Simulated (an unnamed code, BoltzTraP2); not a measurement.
# MnCl2 (Scacchite): band edges, effective masses and transport, part 4 of 4

Wanted: the gap, valleys, effective masses and constant-relaxation-time transport of MnCl2 (Scacchite).

unnamed code; DFT PBEsol, scalar-relativistic, plane waves, PAW.

So far, hole density-of-states mass at 300 K (m_e): step 8 (Boltzmann transport at constant relaxation time) 4.79.

The database entry behind the starting cell has ideal inner coordinates that were not refined, so it need not match the best structure at ambient conditions.

## 9. BoltzTraP2

BoltzTraP2 reads the same dense bands, as an independent check.

This step: DFT PBEsol, scalar-relativistic, plane waves, PAW; rigid bands, constant relaxation time (BoltzTraP2 26.3.1).

Command:

```sh
$ btp2 -vv -n 2 interpolate -m 5 -e -0.1 -E 0.1 boltztrap.boltztrap
$ btp2 -vv -n 2 integrate interpolation.bt2 250:800:250
```

Numbers of over 12 decimals in the logs are rounded to 6 here.

The program printed:

```text
[... loader messages cut ...]
INFO    │ successfully loaded a VASP calculation
INFO    │ Fermi energy: 0.191597
INFO    │ Number of independent second-order linear response tensors: 2
INFO    │ Nvalence (before BANDANA) = 29.0
INFO    │ BANDANA output
INFO    │ 12 0.084115 0.094376 True
INFO    │ 13 0.084231 0.105336 True
INFO    │ 14 0.100439 0.111935 True
INFO    │ 15 0.142068 0.164802 True
INFO    │ 16 0.152005 0.164802 True
INFO    │ 17 0.285875 0.371373 True
INFO    │ 36 0.218394 0.243407 True
INFO    │ 37 0.233271 0.255009 True
INFO    │ 38 0.243297 0.256484 True
INFO    │ 39 0.266755 0.282758 True
INFO    │ 40 0.273568 0.289354 True
INFO    │ Nvalence (after BANDANA chops off low and high lying bands) = 5.0
INFO    │ there are 580 irreducible k points in the input
INFO    │ 2900 irreducible k points have been requested
INFO    │ 12 unique rotations
INFO    │ 34800 total k points in the sphere
INFO    │ 3057 irreducible k points have been generated
INFO    │ the interpolation took 0.994 s
INFO    │ about to save the results to <dir>
INFO    │ saving the results took 0.145 s
INFO    │ successfully loaded a BT2 calculation
INFO    │ Fermi energy: 0.191597
INFO    │ sucessfully loaded interpolation.bt2
INFO    │ rebuilding the bands took 1.02 s
INFO    │ computing the DOS took 0.877 s
INFO    │ smoothing the DOS took 0.000614 s
INFO    │ Temperatures: [250. 500. 750.]
INFO    │ Fermi level from DFT: 0.191597
INFO    │ Refined Fermi level: 0.191593
INFO    │ Intrinsic chemical potential for each T: [0.19159332 0.19159332 0.19159332]
INFO    │ Chemical potentials: [0.10609667 0.10649248 0.1068883  0.10728412 0.10767994 0.10807575
INFO    │  ...
INFO    │ computing the FD moments took 0.156 s
INFO    │ trace output
```

Wall time 6.2 s (2 threads of Arm Neoverse V2, shared host); peak memory 0.98 GiB; 7.9 s of CPU time.

Resolved: 1.6 or more steps of the interpolation mesh to the thermal or Fermi wavevector, and some 400 points in the thermal shell; interpolated between the rows of .condtens and .halltens to the stated doping; y agrees with x. Transport, by row:

| T (K) | doping (cm^-3, + holes) | mu - E_VBM (eV) | S x (uV/K) | S z (uV/K) | sigma/tau x (1/(Ω m s)) | sigma/tau z (1/(Ω m s)) | kappa_e/tau x (W/(m K s)) | kappa_e/tau z (W/(m K s)) | R_H xyz, B along z (cm³/C) | resolved by the mesh |
| --- | --- | --- | --- | --- | --- | --- | --- | --- | --- | --- |
| 250 | -1.00e21 | 1.558 | -87.3 | -26.5 | 2.04e19 | 2.19e18 | 1.07e14 | 9.57e12 | -0.00359 | yes |
| 250 | -3.00e20 | 1.499 | -157.8 | -109.9 | 6.41e18 | 1.12e18 | 3.31e13 | 3.89e12 | -0.0124 | yes |
| 250 | -1.00e20 | 1.463 | -236.7 | -196 | 2.17e18 | 4.37e17 | 1.10e13 | 1.43e12 | -0.0377 | yes |
| 250 | -3.00e19 | 1.433 | -333.9 | -295.8 | 6.55e17 | 1.38e17 | 3.26e12 | 4.44e11 | -0.126 | yes |
| 250 | -1.00e19 | 1.408 | -426.4 | -389.2 | 2.19e17 | 4.69e16 | 1.09e12 | 1.50e11 | -0.38 | yes |
| 250 | -1.00e18 | 1.357 | -623.8 | -587 | 2.19e16 | 4.72e15 | 1.08e11 | 1.50e10 | -3.8 | yes |
| 250 | 1.00e18 | 0.1128 | 676.8 | 752.2 | 1.42e16 | 9.41e14 | 7.47e10 | 9.91e9 | 10.3 | yes |
| 250 | 1.00e19 | 0.0629 | 479 | 556 | 1.41e17 | 9.41e15 | 7.50e11 | 9.91e10 | 1.02 | yes |
| 250 | 3.00e19 | 0.0385 | 385.5 | 465.7 | 4.24e17 | 2.82e16 | 2.26e12 | 2.95e11 | 0.34 | yes |
| 250 | 1.00e20 | 0.01 | 285.9 | 376 | 1.40e18 | 9.50e16 | 7.62e12 | 9.55e11 | 0.101 | yes |
| 250 | 3.00e20 | -0.0203 | 203 | 309.3 | 4.11e18 | 3.06e17 | 2.34e13 | 2.62e12 | 0.0322 | yes |
| 250 | 1.00e21 | -0.0638 | 136.1 | 226.3 | 1.27e19 | 1.45e18 | 7.41e13 | 7.82e12 | 0.00831 | yes |
| 500 | -1.00e21 | 1.542 | -141.2 | -67.3 | 1.95e19 | 1.69e18 | 1.71e14 | 1.04e13 | -0.00353 | yes |
| 500 | -3.00e20 | 1.465 | -233.9 | -164.5 | 6.06e18 | 7.38e17 | 5.18e13 | 3.57e12 | -0.0121 | yes |
| 500 | -1.00e20 | 1.41 | -324.2 | -257.4 | 2.04e18 | 2.76e17 | 1.73e13 | 1.24e12 | -0.0365 | yes |
| 500 | -3.00e19 | 1.355 | -426.3 | -360.5 | 6.16e17 | 8.62e16 | 5.21e12 | 3.80e11 | -0.122 | yes |
| 500 | -1.00e19 | 1.307 | -520.4 | -455 | 2.06e17 | 2.90e16 | 1.74e12 | 1.27e11 | -0.366 | yes |
| 500 | -1.00e18 | 1.207 | -718.6 | -653.3 | 2.06e16 | 2.92e15 | 1.74e11 | 1.27e10 | -3.66 | yes |
| 500 | 1.00e18 | 0.2838 | 793.2 | 866 | 1.16e16 | 1.58e15 | 9.31e10 | 1.20e10 | 8.09 | yes |
| 500 | 1.00e19 | 0.1845 | 595 | 667.6 | 1.16e17 | 1.58e16 | 9.30e11 | 1.21e11 | 0.807 | yes |
| 500 | 3.00e19 | 0.1369 | 500.7 | 573 | 3.47e17 | 4.75e16 | 2.78e12 | 3.61e11 | 0.268 | yes |
| 500 | 1.00e20 | 0.0839 | 398.2 | 469.2 | 1.15e18 | 1.60e17 | 9.19e12 | 1.20e12 | 0.0796 | yes |
| 500 | 3.00e20 | 0.0337 | 306.9 | 374.2 | 3.40e18 | 4.92e17 | 2.68e13 | 3.55e12 | 0.0257 | yes |
| 500 | 1.00e21 | -0.0272 | 212.6 | 267.7 | 1.08e19 | 1.77e18 | 8.19e13 | 1.17e13 | 0.00691 | yes |
| 750 | -1.00e21 | 1.516 | -175.6 | -98.7 | 1.82e19 | 1.30e18 | 2.04e14 | 9.50e12 | -0.00346 | yes |
| 750 | -3.00e20 | 1.417 | -274.7 | -199.8 | 5.66e18 | 5.17e17 | 6.18e13 | 3.10e12 | -0.0118 | yes |
| 750 | -1.00e20 | 1.34 | -367.7 | -293.8 | 1.91e18 | 1.88e17 | 2.07e13 | 1.06e12 | -0.0356 | yes |
| 750 | -3.00e19 | 1.26 | -470.9 | -397.4 | 5.74e17 | 5.80e16 | 6.21e12 | 3.21e11 | -0.119 | yes |
| 750 | -1.00e19 | 1.188 | -565.4 | -492 | 1.92e17 | 1.95e16 | 2.07e12 | 1.07e11 | -0.357 | yes |
| 750 | -1.00e18 | 1.039 | -763.6 | -690.3 | 1.92e16 | 1.96e15 | 2.10e11 | 1.11e10 | -3.57 | yes |
| 750 | 1.00e18 | 0.4772 | 836.3 | 881.9 | 9.55e15 | 1.71e15 | 8.47e10 | 1.41e10 | 6.97 | yes |
| 750 | 1.00e19 | 0.3283 | 638.5 | 683.9 | 9.54e16 | 1.71e16 | 7.47e11 | 1.29e11 | 0.697 | yes |
| 750 | 3.00e19 | 0.2571 | 543.9 | 589.1 | 2.86e17 | 5.12e16 | 2.24e12 | 3.86e11 | 0.232 | yes |
| 750 | 1.00e20 | 0.1786 | 440.5 | 485.1 | 9.50e17 | 1.71e17 | 7.41e12 | 1.29e12 | 0.0691 | yes |
| 750 | 3.00e20 | 0.1056 | 346.6 | 389.8 | 2.82e18 | 5.17e17 | 2.18e13 | 3.87e12 | 0.0226 | yes |
| 750 | 1.00e21 | 0.0211 | 245.1 | 283.7 | 9.07e18 | 1.75e18 | 6.89e13 | 1.30e13 | 0.00632 | yes |

## 10. Summary of results

```yaml
gap: 1.458 eV, indirect
valence_band_maximum: T
conduction_band_minimum: F
electron_masses_m: 0.75, 2.49, 5.73
electron_valleys: 3
hole_masses_along_100_from_the_top_branch_down_m: 3.14, 0.583
hole_masses_along_001_from_the_top_branch_down_m: 16.6, 16.6
seebeck_coefficient_at_300_k_n_type_1e19_cm_minus3_x_y_z: -454, -454, -408 µV/K
seebeck_coefficient_at_300_k_p_type_1e19_cm_minus3_x_y_z: 512, 512, 609 µV/K
```

**Reading.** MnCl2 (Scacchite) has an indirect gap of 1.46 eV at this level, from T to F, with conductivity masses of 1.6 mₑ (from the curvature) for electrons and 3 mₑ (thermal average) for holes. The conduction valley is strongly anisotropic: its heaviest mass is 7.6 times its lightest. At 1e20 cm⁻³ and 300 K the power factor over τ is about equal for electrons and holes. At low doping and high temperature, carriers excited across this gap cut the Seebeck coefficient and raise the Lorenz number. Between 1e17 and 1e18 cm⁻³ the Seebeck coefficient of holes falls by 198 µV/K, the (k/e) ln 10 = 198 µV/K a decade of a non-degenerate gas. At 300 K and 1e18 cm⁻³ the holes give a Lorenz number of 2.19e-8 V²/K², against 1.86e-8 for one parabolic band: non-parabolic or further bands raise it, and so does an edge that the interpolation resolves poorly, so the value is rough. Semilocal functionals usually give gaps that are too small, and light masses that are too light along with them. The cell carries a net moment that comes from the starting order; the ground state may order otherwise, with other bands. If the crystal is layered, the relaxed spacing and all that follows from it lack the dispersion forces that bind the layers. With a net moment the two band edges can belong to opposite spins, so this gap need not be an optical one.

[Launcher and loader lines and one remark on files are left out of these logs.]

[Logs are printed without paths, hosts, clocks, repeated set-up lines and the standing remarks that a program may print on its own settings, such as how far it seeks lower states.]

[Hosts, paths, dates, database ids (printed as entryN), source tags and the programs' standing remarks are cut or masked in the printed files.]
